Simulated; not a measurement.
# CrTe: parallel and opposed starts, part 2 of 2

Wanted: the moments of CrTe and the energy of each order that was tried.

Plane-wave spin-polarised DFT; first run at PBEsol with U = 3.5 eV on Cr d; each input names its own settings.

So far, largest site moment (μB): step 2 (run 1 (ferro ++)) 3.86; step 3 (run 2 (antiferro q=(0,0,1/2) +−+−)) 3.83.

### 4. Run 3 (antiferro q=(0,1/2,0) +−+−)

Level of this step: PBEsol with U = 3.5 eV on Cr d; plane-wave spin-polarised DFT, collinear, default PAW files, self-consistent single point.

A self-consistent run from these starting moments shows which magnetic state they lead to.

To compare like with like, the orbital state of the lowest run so far is carried over.

This order needs a doubled cell of 8 atoms.

This run holds the same structure in another cell (b 3.981 → 7.962 Å, c 12.422 → 6.211 Å).

input.yaml reads:

```yaml
crystal:
  lattice:
    - [3.981, 0.0, 0.0]
    - [-3.981, 6.895294265, 0.0]
    - [0.0, 0.0, 6.211]
  atoms:
    - { symbol: Cr, position: [0.0, 0.0, 0.0], spin: 3.0 }
    - { symbol: Cr, position: [0.0, 0.5, 0.0], spin: -3.0 }
    - { symbol: Cr, position: [0.0, 0.0, 0.5], spin: 3.0 }
    - { symbol: Cr, position: [0.0, 0.5, 0.5], spin: -3.0 }
    - { symbol: Te, position: [0.3333333333, 0.3333333334, 0.25] }
    - { symbol: Te, position: [0.3333333333, 0.8333333333, 0.25] }
    - { symbol: Te, position: [0.6666666667, 0.1666666666, 0.75] }
    - { symbol: Te, position: [0.6666666667, 0.6666666666, 0.75] }
magnetization:
  spin_polarized: true
kpoints:
  mp_grid: { grid: [8, 4, 6] }
hamiltonian:
  xc: pbesol
  hubbard:
    occupation_matrices:
      a0_more:
        matrix:
          - [0.9763, 0.0, 0.0, 0.0, 0.0]
          - [0.0, 0.8836, 0.0, 0.0, -0.0697]
          - [0.0, 0.0, 0.8836, -0.0697, 0.0]
          - [0.0, 0.0, -0.0697, 0.9325, 0.0]
          - [0.0, -0.0697, 0.0, 0.0, 0.9325]
      a0_less:
        matrix:
          - [0.0425, 0.0, 0.0, 0.0, 0.0]
          - [0.0, 0.098, 0.0, 0.0, 0.0468]
          - [0.0, 0.0, 0.098, 0.0468, 0.0]
          - [0.0, 0.0, 0.0468, 0.0662, 0.0]
          - [0.0, 0.0468, 0.0, 0.0, 0.0662]
      a1_more:
        matrix:
          - [0.9763, 0.0, 0.0, 0.0, 0.0]
          - [0.0, 0.8836, 0.0, 0.0, 0.0697]
          - [0.0, 0.0, 0.8836, 0.0697, 0.0]
          - [0.0, 0.0, 0.0697, 0.9325, 0.0]
          - [0.0, 0.0697, 0.0, 0.0, 0.9325]
      a1_less:
        matrix:
          - [0.0425, 0.0, 0.0, 0.0, 0.0]
          - [0.0, 0.098, 0.0, 0.0, -0.0468]
          - [0.0, 0.0, 0.098, -0.0468, 0.0]
          - [0.0, 0.0, -0.0468, 0.0662, 0.0]
          - [0.0, -0.0468, 0.0, 0.0, 0.0662]
    sites:
      - { site: 0, l: d, u_eff: 3.5, starting_ns: [{ spin: up, occupation_matrix: a0_more }, { spin: down, occupation_matrix: a0_less }] }
      - { site: 1, l: d, u_eff: 3.5, starting_ns: [{ spin: up, occupation_matrix: a0_less }, { spin: down, occupation_matrix: a0_more }] }
      - { site: 2, l: d, u_eff: 3.5, starting_ns: [{ spin: up, occupation_matrix: a1_more }, { spin: down, occupation_matrix: a1_less }] }
      - { site: 3, l: d, u_eff: 3.5, starting_ns: [{ spin: up, occupation_matrix: a1_less }, { spin: down, occupation_matrix: a1_more }] }
scf:
  occupations: { method: fermi_dirac, width: 0.1 }
  lower_state_search: "off"
checkpoint:
  write: ground.run
  compress: false
  write_wavefunctions: false
  write_every: 100000
```

Started as:

```console
dft run input.yaml --threads 2 --pin off --max-ram 5120MiB --backend cpu --events-out ev --progress --plain --runs-dir out
```

Numbers of over 12 decimals in the logs are rounded to 6 here.

What it wrote:

```text
[...]
Crystal: 8 atoms, lattice volume = 170.493 Å³
Basis set: ecut = 420 eV, 3351 PW (Γ)
Bands: 80, of which v1, the nominal top of the filled ones, is band 60 counted from 1 (59 counted from 0)
Symmetry: 8 space group operations
[...]
k-points: 52 of 192
[...]
Starting moments: Σ|m| = 12 μB on 4 of 8 sites
[...]
Free energy (F): -40995.732882 eV
[...]
Internal energy: -40995.581408 eV  (E = F + TS)
E sigma→0 (E₀):  -40995.657145 eV
Entropy (-TS):   -0.151474 eV (-18.934 meV/atom)
Fermi energy:    12.995071 eV
[...]
--- Specified on-site occupations, and those of the state reported ---
  electrons in the specified blocks: 19.9176 specified, 19.8964 found
[...]
Occupation matrices written to <dir>
[key lines of the parts left out:]
SCF converged after 13 iterations
Magnetization: -0.0001 μB (60.0000 up, 60.0000 down)
```

Wall time 45 s (2 threads of Arm Neoverse V2, shared host); peak memory 1.4 GiB; 88 s of CPU time.

Site moment by atom:

| atom | site moment (μB) |
| --- | --- |
| Cr1 | 3.80 |
| Cr2 | -3.80 |
| Cr3 | 3.80 |
| Cr4 | -3.80 |
| Te5 | 0.04 |
| Te6 | -0.04 |
| Te7 | -0.04 |
| Te8 | 0.04 |

The run ends antiferromagnetic, with moments up to 3.80 μB, 98.3 meV an atom above the first run in free energy.

### 5. Order 4, typed as antiferro +−

A self-consistent run from these starting moments shows which magnetic state they lead to.

To compare like with like, the orbital state of the lowest run so far is carried over.

input.yaml reads:

```yaml
crystal:
  lattice:
    - [3.981, 0.0, 0.0]
    - [-1.9905, 3.4476471325, 0.0]
    - [0.0, 0.0, 6.211]
  atoms:
    - { symbol: Cr, position: [0.0, 0.0, 0.0], spin: 3.0 }
    - { symbol: Cr, position: [0.0, 0.0, 0.5], spin: -3.0 }
    - { symbol: Te, position: [0.3333333333, 0.6666666667, 0.25] }
    - { symbol: Te, position: [0.6666666667, 0.3333333333, 0.75] }
magnetization:
  spin_polarized: true
kpoints:
  mp_grid: { grid: [8, 8, 6] }
hamiltonian:
  xc: pbesol
  hubbard:
    occupation_matrices:
      a0_more:
        matrix:
          - [0.9763, 0.0, 0.0, 0.0, 0.0]
          - [0.0, 0.8836, 0.0, 0.0, -0.0697]
          - [0.0, 0.0, 0.8836, -0.0697, 0.0]
          - [0.0, 0.0, -0.0697, 0.9325, 0.0]
          - [0.0, -0.0697, 0.0, 0.0, 0.9325]
      a0_less:
        matrix:
          - [0.0425, 0.0, 0.0, 0.0, 0.0]
          - [0.0, 0.098, 0.0, 0.0, 0.0468]
          - [0.0, 0.0, 0.098, 0.0468, 0.0]
          - [0.0, 0.0, 0.0468, 0.0662, 0.0]
          - [0.0, 0.0468, 0.0, 0.0, 0.0662]
      a1_more:
        matrix:
          - [0.9763, 0.0, 0.0, 0.0, 0.0]
          - [0.0, 0.8836, 0.0, 0.0, 0.0697]
          - [0.0, 0.0, 0.8836, 0.0697, 0.0]
          - [0.0, 0.0, 0.0697, 0.9325, 0.0]
          - [0.0, 0.0697, 0.0, 0.0, 0.9325]
      a1_less:
        matrix:
          - [0.0425, 0.0, 0.0, 0.0, 0.0]
          - [0.0, 0.098, 0.0, 0.0, -0.0468]
          - [0.0, 0.0, 0.098, -0.0468, 0.0]
          - [0.0, 0.0, -0.0468, 0.0662, 0.0]
          - [0.0, -0.0468, 0.0, 0.0, 0.0662]
    sites:
      - { site: 0, l: d, u_eff: 3.5, starting_ns: [{ spin: up, occupation_matrix: a0_more }, { spin: down, occupation_matrix: a0_less }] }
      - { site: 1, l: d, u_eff: 3.5, starting_ns: [{ spin: up, occupation_matrix: a1_less }, { spin: down, occupation_matrix: a1_more }] }
scf:
  occupations: { method: fermi_dirac, width: 0.1 }
  lower_state_search: "off"
checkpoint:
  write: ground.run
  compress: false
  write_wavefunctions: false
  write_every: 100000
```

What it wrote:

```text
[...]
Crystal: 4 atoms, lattice volume = 85.246 Å³
Basis set: ecut = 420 eV, 1701 PW (Γ)
Bands: 40, of which v1, the nominal top of the filled ones, is band 30 counted from 1 (29 counted from 0)
Symmetry: 12 space group operations
[...]
k-points: 50 of 384
[...]
Starting moments: Σ|m| = 6 μB on 2 of 4 sites
[...]
Free energy (F): -20497.729730 eV
[...]
Internal energy: -20497.617453 eV  (E = F + TS)
E sigma→0 (E₀):  -20497.673592 eV
Entropy (-TS):   -0.112277 eV (-28.069 meV/atom)
Fermi energy:    12.849723 eV
[...]
--- Specified on-site occupations, and those of the state reported ---
  electrons in the specified blocks: 9.9588 specified, 9.9556 found
[...]
Occupation matrices written to <dir>
[key lines of the parts left out:]
SCF converged after 13 iterations
Magnetization: 0.0000 μB (30.0000 up, 30.0000 down)
```

Wall time 9.5 s (2 threads); peak memory 0.58 GiB.

The run ends antiferromagnetic, with moments up to 3.81 μB, 132 meV an atom above the first run in free energy.

### 6. Energies of the orders

Lowest of the starts tried; no proof of the ground state. Ranking, by row:

| typed order | final state | order kept | energy over the lowest (meV an atom) | energy (meV a magnetic atom) | largest moment (μB) | net moment (μB a cell) | atoms |
| --- | --- | --- | --- | --- | --- | --- | --- |
| ferro ++ | ferromagnetic | yes | 0 | 0 | 3.861 | 8.001 | 4 |
| antiferro q=(0,0,1/2) +-+- | antiferromagnetic | yes | 67.07 | 134.1 | 3.833 | 0 | 8 |
| antiferro q=(0,1/2,0) +-+- | antiferromagnetic | yes | 98.31 | 196.6 | 3.803 | 0 | 8 |
| antiferro +- | antiferromagnetic | yes | 132.5 | 265 | 3.805 | 0 | 4 |

### 7. Against a Heisenberg model

Couplings from a run on the lowest state (constrained moments), for some of the shells:

| pair | distance (Å) | mean J (meV) | range within the shell (meV) |
| --- | --- | --- | --- |
| Cr–Cr | 3.11 | -11.5 | 0 |
| Cr–Cr | 3.98 | 3.02 | 0 |
| Cr–Cr | 5.05 | 5.73 | 0 |
| Cr–Cr | 6.21 | 1.13 | 0 |
| Cr–Cr | 6.90 | 0.0944 | 0 |
| Cr–Cr | 7.38 | 0.877 | 0 |
| Cr–Cr | 7.56 | 0.461 | 0 |
| Cr–Cr | 7.96 | 0.258 | 0 |
| Cr–Cr | 9.28 | 0.870 | 1.5 |

With E = −Σ J e·e over ordered pairs, summed pair by pair out to 11.59 Å, the orders cost (meV a magnetic atom):

```csv
typed order,self-consistent,from the couplings
ferro ++,0.0,0.0
"antiferro q=(0,0,1/2) +-+-",134.1,107.3
"antiferro q=(0,1/2,0) +-+-",196.6,153.7
antiferro +-,265.0,110.0
```

### 8. Summary of results

```
lowest state found                : ferromagnetic (typed ferro ++)
largest site moment in that state : 3.86 μB
net moment a cell in that state   : 8 μB
next state                        : antiferromagnetic, 134 meV a magnetic atom higher
```

**Reading.** Of the runs that finished, the ferromagnetic state from the start «ferro ++» lies lowest, with moments up to 3.86 μB, 134 meV a magnetic atom below the next, an antiferromagnetic state. The moments on Cr change by no more than 2 % between the orders, so they keep their size. The couplings rank the orders otherwise than the self-consistent runs; why was not tested.

Caveats: Only free energies at a smearing of 0.1 eV are compared; with states at the Fermi level the differences shift at zero width. Only the starts of this study were tried; further patterns, canted and longer-period orders are not in the ranking. Computed site moments are spin alone, and a bulk measurement is set against the net moment of the parallel state; measured ones hold the orbital part as well. The cell is a database entry; whether it is the phase that this substance takes at low temperature was not checked, so the results belong to this structure alone. This state has no gap, for one spin at least. Whether the real crystal is a metal was not checked: correlation or a distortion that this level or cell lacks can open a gap in such compounds, and a U can create order in a metal.

Calculation against experiment:

| quantity | measured | PBEsol with U = 3.5 eV on Cr d |
| --- | --- | --- |
| moment (net of the parallel state, a Cr) (μB) | 2.3 | 4.00 (+73.9 %) |

Measured values from pmc:8478980 (2021).

How well it matches: The moment is off by +73.9 %. No cell relaxation is part of this session.

[Logs and program files are shortened in this print: banners, set-up blocks, solver, clock and traceback lines can be left out without a mark of their own.]

[Logs are printed without paths, hosts, clocks, repeated set-up lines and the standing remarks that a program may print on its own settings, such as how far it seeks lower states.]

[Hosts, paths, dates, database ids (printed as entryN), source tags and the programs' standing remarks are cut or masked in the printed files.]

[Where a cell is said to come from a database of computed structures, the database is the Materials Project.]
